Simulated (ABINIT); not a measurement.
**LiBr (P6_3mc): changed settings of a GW run in ABINIT**

Aim: change inputs of a GW run on LiBr (P6_3mc) and see what moves.

Method: LDA and many-body steps on it, plane waves, in ABINIT 10.8.3.

### 1. The starting structure

Symmetry: P6_3mc, No. 186, hexagonal system. The conventional cell has a = 4.140 Å, b = 4.140 Å, c = 6.693 Å, α = 90.00°, β = 90.00°, γ = 120.00°. Nearest to Li lie 4 Br at 2.52 to 2.54 Å. Nearest to Br lie 4 Li at 2.52 to 2.54 Å. Farther neighbours and most contacts between anions are not listed.

Structure file:

```cif
data_structure
_symmetry_space_group_name_H-M 'P6_3mc'
_symmetry_Int_Tables_number 186
_cell_length_a 4.1399
_cell_length_b 4.1399
_cell_length_c 6.6933
_cell_angle_alpha 90.000
_cell_angle_beta 90.000
_cell_angle_gamma 120.000
_cell_volume 99.34
loop_
_atom_site_label
_atom_site_type_symbol
_atom_site_symmetry_multiplicity
_atom_site_Wyckoff_symbol
_atom_site_fract_x
_atom_site_fract_y
_atom_site_fract_z
_atom_site_occupancy
Li1 Li 2 b 0.66667 0.33333 0.87688 1
Br1 Br 2 b 0.66667 0.33333 0.49812 1
```

The cell and positions are those that the Materials Project relaxed with its own functionals (PBE, PBE+U or r2SCAN), kept fixed. This is not the form that LiBr usually takes at ambient conditions.

### 2. Screening, 3×3×2 mesh, 85 bands, screening to 122.5 eV

This step: ABINIT 10.8.3; RPA screening on LDA, plane waves, norm-conserving pseudopotentials.

The RPA dielectric matrix is built and inverted for each q.

run.abi

```
acell 3*1.0 Angstrom
rprim 
  4.139870978409 -0.000000000002 0.000000000000
  -2.069935489203 3.585233435693 0.000000000000
  0.000000000000 0.000000000000 6.693291490000
ntypat 2
znucl 3 35
natom 4
typat 1 1 2 2
xred 
  0.666666666667 0.333333333333 0.876875240000
  0.333333333333 0.666666666667 0.376875240000
  0.666666666667 0.333333333333 0.498122760000
  0.333333333333 0.666666666667 0.998122760000
pp_dirpath "pseudos"
pseudos "Li.upf, Br.upf"
ecut 33
ngkpt 3 3 2
nshiftk 1
shiftk 0 0 0
kptopt 1
chksymbreak 0
istwfk *1
occopt 1
irdwfk 1
optdriver 3
nband 85
ecuteps 4.5
inclvkb 2
awtr 1
symchi 1
indata_prefix "in"
outdata_prefix "out"
tmpdata_prefix "tmp"
```

The run is started by

```console
> OMP_NUM_THREADS=1 mpirun -n 4 abinit run.abi > log
```

Output:

```text
.Version 10.8.3 of ABINIT. v10.8.2 released Aug 2026.

 Symmetries : space group P6_3 m c (#186); Bravais hP (primitive hexag.)
[... echo of the input left out ...]
== DATASET  1 ==================================================================
-   mpi_nproc: 4, omp_nthreads: 1 (-1 if OMP is not activated)

--- !DatasetInfo
iteration_state: {dtset: 1, }
dimensions: {natom: 4, nkpt: 6, mband: 85, nsppol: 1, nspinor: 1, nspden: 1, mpw: 6102, }
cutoff_energies: {ecut:  33.0, pawecutdg:  -1.0, }
electrons: {nelect:   2.00000000E+01, charge:   0.00000000E+00, occopt:   1.00000000E+00, tsmear:   1.00000000E-02, }

 SCREENING: Calculation of the susceptibility and dielectric matrices

 Based on a program developped by R.W. Godby, V. Olevano, G. Onida, and L. Reining.
 Incorporated in ABINIT by V. Olevano, G.-M. Rignanese, and M. Torrent.
.Using double precision arithmetic ; gwpc =  8

[... cell and pseudopotentials left out ...]
--------------------------------------------------------------------------------

 ==== K-mesh for the wavefunctions ====
 Number of points in the irreducible wedge :     6
[... list of points left out ...]
 Together with 12 symmetry operations and time-reversal symmetry
 yields    18 points in the full Brillouin Zone.

 ==== Q-mesh for the screening function ====
 Number of points in the irreducible wedge :     6
[... list of points left out ...]
 Together with 12 symmetry operations and time-reversal symmetry
 yields    18 points in the full Brillouin Zone.

 setmesh: FFT mesh size selected  =    25x   25x   48
          total number of points  =        30000

 vcoul_init : cutoff-mode = AUXILIARY_FUNCTION
 q-points for optical limit:   1
     1)      0.000010    0.000020    0.000030

- screening: taking advantage of time-reversal symmetry
- Maximum band index for partially occupied states nbvw = 10
- Remaining bands to be divided among processors   nbcw = 75
- Number of bands treated by each node ~18

 Number of electrons calculated from density =   20.0000; Expected =   20.0000
 average of density, n =  0.029832
 r_s =    2.0002
 omega_plasma =   16.6610 [eV]

 calculating chi0 at frequencies [eV] :
  1    0.000000E+00    0.000000E+00
  2    0.000000E+00    1.666097E+01

--------------------------------------------------------------------------------
  q-point number  1        q = ( 0.000000, 0.000000, 0.000000) [r.l.u.]
--------------------------------------------------------------------------------
[... chi0 elements left out ...]
 For q-point:  0.000010 0.000020 0.000030
  dielectric constant =   2.8131
  dielectric constant without local fields =   3.3655

  Average fulfillment of the sum rule on Im[epsilon] for q-point    1 :     72.32  [%]
[... wings left out ...]
  q-point number  2        q = ( 0.333333, 0.000000, 0.000000) [r.l.u.]
--------------------------------------------------------------------------------
[... chi0 elements left out ...]
  Average fulfillment of the sum rule on Im[epsilon] for q-point    2 :     78.01  [%]

 [... 4 further q-points ...]
```

It took 21 s on 4 MPI ranks of Arm Neoverse N1, shared host; peak memory 0.83 GiB.

Numbers from this step:

- ε∞ with local fields, on this mesh, along the program's q direction: 2.813
- the same without local fields: 3.365
- plasma frequency: 16.66 eV
- plane waves in the screening matrix: 313

Local fields lower ε∞ by 16 %. On a Γ-centred mesh this coarse the value itself is usually too large, while a short band sum pulls it down.

### 3. Base

The self-energy is evaluated for the states that the input lists, and the levels follow from it, in one-shot runs by the linearised quasiparticle equation.

This step: G0W0 on LDA, plane waves, norm-conserving pseudopotentials.

run.abi, as its differences from that of step 2:

```diff
@@ -25,8 +25,15 @@
 irdwfk 1
-optdriver 3
+optdriver 4
 nband 85
+gwcalctyp 0
+ecutsigx 33
+symsigma 1
+nkptgw 1
+kptgw 
+  0.0000000000 0.0000000000 0.0000000000
+bdgw 
+  8 12
 ecuteps 4.5
-inclvkb 2
-awtr 1
-symchi 1
+irdscr 1
+ppmodel 1
 indata_prefix "in"
```

Output:

```text
.Version 10.8.3 of ABINIT. v10.8.2 released Aug 2026.

 Symmetries : space group P6_3 m c (#186); Bravais hP (primitive hexag.)
[... echo of the input left out ...]
== DATASET  1 ==================================================================
-   mpi_nproc: 4, omp_nthreads: 1 (-1 if OMP is not activated)

--- !DatasetInfo
iteration_state: {dtset: 1, }
dimensions: {natom: 4, nkpt: 6, mband: 85, nsppol: 1, nspinor: 1, nspden: 1, mpw: 6102, }
cutoff_energies: {ecut:  33.0, pawecutdg:  -1.0, }
electrons: {nelect:   2.00000000E+01, charge:   0.00000000E+00, occopt:   1.00000000E+00, tsmear:   1.00000000E-02, }

 SIGMA: Calculation of the GW corrections

 Based on a program developped by R.W. Godby, V. Olevano, G. Onida, and L. Reining.
 Incorporated in ABINIT by V. Olevano, G.-M. Rignanese, and M. Torrent.
.Using double precision arithmetic ; gwpc =  8

[... cell and pseudopotentials left out ...]
--------------------------------------------------------------------------------

 ==== K-mesh for the wavefunctions ====
 Number of points in the irreducible wedge :     6
[... list of points left out ...]
 Together with 12 symmetry operations and time-reversal symmetry
 yields    18 points in the full Brillouin Zone.

 ==== Q-mesh for screening function ====
 Number of points in the irreducible wedge :     6
[... list of points left out ...]
 Together with 12 symmetry operations and time-reversal symmetry
 yields    18 points in the full Brillouin Zone.

 vcoul_init : cutoff-mode = AUXILIARY_FUNCTION
 q-points for optical limit:   1
     1)      0.000010    0.000020    0.000030
 setmesh: FFT mesh size selected  =    36x   36x   72
          total number of points  =        93312

 Number of electrons calculated from density =   20.0000; Expected =   20.0000
 average of density, n =  0.029832
 r_s =    2.0002
 omega_plasma =   16.6610 [eV]

 === KS Band Gaps ===
  >>>> For spin  1
   Minimum direct gap =   4.6339 [eV], located at k-point      :   0.0000  0.0000  0.0000
   Fundamental gap    =   4.6339 [eV], Top of valence bands at :   0.0000  0.0000  0.0000
                                       Bottom of conduction at :   0.0000  0.0000  0.0000
 SIGMA fundamental parameters:
 PLASMON POLE MODEL  1
 number of plane-waves for SigmaX                 6039
 number of plane-waves for SigmaC and W            313
 number of plane-waves for wavefunctions          6039
 number of bands                                    85
 number of independent spin polarizations            1
 number of spinorial components                      1
 number of k-points in IBZ                           6
 number of q-points in IBZ                           6
 number of symmetry operations                      12
 number of k-points in BZ                           18
 number of q-points in BZ                           18
 number of frequencies for dSigma/dE                 9
 frequency step for dSigma/dE [eV]                0.25
 number of omega for Sigma on real axis              0
 max omega for Sigma on real axis  [eV]           0.00
 zcut for avoiding poles [eV]                     0.10

 EPSILON^-1 parameters (SCR file):
 dimension of the eps^-1 matrix on file            313
 dimension of the eps^-1 matrix used               313
 number of plane-waves for wavefunctions          6039
 number of bands                                    85
 number of q-points in IBZ                           6
 number of frequencies                               2
 number of real frequencies                          1
 number of imag frequencies                          1

 matrix elements of self-energy operator (all in [eV])

 Perturbative Calculation

--- !SelfEnergy_ee
iteration_state: {dtset: 1, }
kpoint     : [   0.000,    0.000,    0.000, ]
spin       : 1
KS_gap     :    4.634
QP_gap     :    7.072
Delta_QP_KS:    2.438
data: !SigmaeeData |
     Band     E0 <VxcDFT>   SigX SigC(E0)      Z dSigC/dE  Sig(E)    E-E0       E
        8  -1.089 -12.919 -16.584   2.080   0.813  -0.230 -14.208  -1.288  -2.377
        9  -1.089 -12.919 -16.584   2.080   0.813  -0.230 -14.208  -1.288  -2.377
       10  -1.047 -12.934 -16.521   2.043   0.814  -0.229 -14.191  -1.257  -2.304
       11   3.587  -7.533  -3.325  -2.822   0.852  -0.173  -6.352   1.181   4.768
       12   5.619  -8.015  -3.455  -2.941   0.847  -0.180  -6.643   1.372   6.991

== END DATASET(S) ==============================================================
================================================================================

 -outvars: echo values of variables after computation  --------
           etotal      0.0000000000E+00
            nband          85
             nkpt           6
          spgroup         186
 [... the other variables as echoed above ...]

 Calculation completed.
```

Elapsed: 8.9 s, on 4 MPI ranks; peak memory 0.7 GiB.

Numbers from this step:

```
G0W0 gap on the points computed              : 7.072 eV
starting gap on the mesh                     : 4.634 eV
k of the valence top                         : 0, 0, 0
k of the conduction bottom                   : 0, 0, 0
Z at the valence top                         : 0.814
Z at the conduction bottom                   : 0.852
least direct G0W0 gap on the computed points : 7.072 eV
```

The gap on the mesh goes from 4.63 eV to 7.07 eV, a correction of +2.44 eV.

### 4. Coulomb singularity

run.abi, as its differences from that of step 3:

```diff
@@ -38,2 +38,3 @@
 ppmodel 1
+gw_icutcoul 0
 indata_prefix "in"
```

Output:

```text
.Version 10.8.3 of ABINIT. v10.8.2 released Aug 2026.

 Symmetries : space group P6_3 m c (#186); Bravais hP (primitive hexag.)
[... echo of the input left out ...]
== DATASET  1 ==================================================================
-   mpi_nproc: 4, omp_nthreads: 1 (-1 if OMP is not activated)

--- !DatasetInfo
iteration_state: {dtset: 1, }
dimensions: {natom: 4, nkpt: 6, mband: 85, nsppol: 1, nspinor: 1, nspden: 1, mpw: 6102, }
cutoff_energies: {ecut:  33.0, pawecutdg:  -1.0, }
electrons: {nelect:   2.00000000E+01, charge:   0.00000000E+00, occopt:   1.00000000E+00, tsmear:   1.00000000E-02, }

 SIGMA: Calculation of the GW corrections

 Based on a program developped by R.W. Godby, V. Olevano, G. Onida, and L. Reining.
 Incorporated in ABINIT by V. Olevano, G.-M. Rignanese, and M. Torrent.
.Using double precision arithmetic ; gwpc =  8

[... cell and pseudopotentials left out ...]
--------------------------------------------------------------------------------

 ==== K-mesh for the wavefunctions ====
 Number of points in the irreducible wedge :     6
[... list of points left out ...]
 Together with 12 symmetry operations and time-reversal symmetry
 yields    18 points in the full Brillouin Zone.

 ==== Q-mesh for screening function ====
 Number of points in the irreducible wedge :     6
[... list of points left out ...]
 Together with 12 symmetry operations and time-reversal symmetry
 yields    18 points in the full Brillouin Zone.

 === Spherical cutoff ===

  Cutoff radius .........    14.2290 [Bohr]
  Volume of the sphere ..   12067.38 [Bohr^3]
 q-points for optical limit:   1
     1)      0.000010    0.000020    0.000030
 setmesh: FFT mesh size selected  =    36x   36x   72
          total number of points  =        93312

[...]
number of q-points in IBZ                           6
 number of symmetry operations                      12
 number of k-points in BZ                           18
 number of q-points in BZ                           18
 number of frequencies for dSigma/dE                 9
 frequency step for dSigma/dE [eV]                0.25
 number of omega for Sigma on real axis              0
 max omega for Sigma on real axis  [eV]           0.00
 zcut for avoiding poles [eV]                     0.10

 EPSILON^-1 parameters (SCR file):
 dimension of the eps^-1 matrix on file            313
 dimension of the eps^-1 matrix used               313
 number of plane-waves for wavefunctions          6039
 number of bands                                    85
 number of q-points in IBZ                           6
 number of frequencies                               2
 number of real frequencies                          1
 number of imag frequencies                          1

 matrix elements of self-energy operator (all in [eV])

 Perturbative Calculation

--- !SelfEnergy_ee
iteration_state: {dtset: 1, }
kpoint     : [   0.000,    0.000,    0.000, ]
spin       : 1
KS_gap     :    4.634
QP_gap     :    7.095
Delta_QP_KS:    2.461
data: !SigmaeeData |
     Band     E0 <VxcDFT>   SigX SigC(E0)      Z dSigC/dE  Sig(E)    E-E0       E
        8  -1.089 -12.919 -16.900   2.148   0.815  -0.227 -14.413  -1.494  -2.582
        9  -1.089 -12.919 -16.900   2.148   0.815  -0.227 -14.413  -1.494  -2.582
       10  -1.047 -12.934 -16.746   2.061   0.817  -0.224 -14.365  -1.431  -2.478
       11   3.587  -7.533  -3.384  -2.935   0.849  -0.178  -6.502   1.030   4.617
       12   5.619  -8.015  -3.471  -3.050   0.844  -0.185  -6.754   1.260   6.880

== END DATASET(S) ==============================================================
================================================================================

 -outvars: echo values of variables after computation  --------
           etotal      0.0000000000E+00
            nband          85
             nkpt           6
          spgroup         186
 [... the other variables as echoed above ...]

 Calculation completed.
```

It took 8.8 s on 4 MPI ranks; peak memory 0.7 GiB.

Numbers from this step:

```
G0W0 gap on the points computed              : 7.095 eV
starting gap on the mesh                     : 4.634 eV
k of the valence top                         : 0, 0, 0
k of the conduction bottom                   : 0, 0, 0
Z at the valence top                         : 0.817
Z at the conduction bottom                   : 0.849
least direct G0W0 gap on the computed points : 7.095 eV
```

Against G0W0 in ABINIT (3×3×2 mesh, 85 bands, screening to 122.5 eV, Godby-Needs plasmon pole), the gap moves by +0.023 eV.

### 5. The runs together

Times are wall times on 4 MPI ranks of Arm Neoverse N1, shared host, good to a factor of about two. A run's time includes the screening step that it read.

```csv
run,mesh,bands,screening cutoff (eV),DFT gap (eV),gap on the mesh (eV),direct (eV),ε∞ used,time
base,3×3×2,85,122.5,4.634,7.072,7.072,2.81,30 s
Coulomb singularity,3×3×2,85,122.5,4.634,7.095,7.095,2.81,30 s
```

### 6. Summary of results

```json
{"base": "7.072 eV", "Coulomb singularity": "7.095 eV", "known limits": "not at the basis limit; no spin-orbit coupling; coarse k mesh"}
```

In words: Coulomb singularity: +0.023 eV against base (keys changed: gw_icutcoul). Bands and cutoff are finite, so the gap is not at the basis limit. The miss can reach some tenths of an eV and take either sign; the mesh is an error of its own. In the G0W0 runs levels were corrected at 1 k point alone, so a gap called «on the mesh» is the least over those, and an edge elsewhere would be missed. The 3×3×2 mesh is coarse for this cell, which bears on the long-range parts of exchange and screening. The many-body steps are scalar-relativistic: spin-orbit coupling is not in them.

[Paths, hosts, dates, memory and timing lines, banners, echoed tables and standing remarks are left out of the program output.]

[Logs are printed without paths, hosts, clocks, repeated set-up lines and the standing remarks that a program may print on its own settings, such as how far it seeks lower states.]

[Runs of the session that timed out or met a known fault of the program may be left out.]

[Hosts, paths, dates, database ids (printed as entryN), source tags and the programs' standing remarks are cut or masked in the printed files.]

[G0W0 gaps are taken among the corrected bands and points alone; a level outside them can change the order at an edge.]

[Where the unnamed code stands beside ABINIT at settings called matched, ABINIT's density can come from a denser mesh and the files from another edition; pairs whose starting gaps differed by over 0.03 eV were left out, so agreement reads better than it is.]
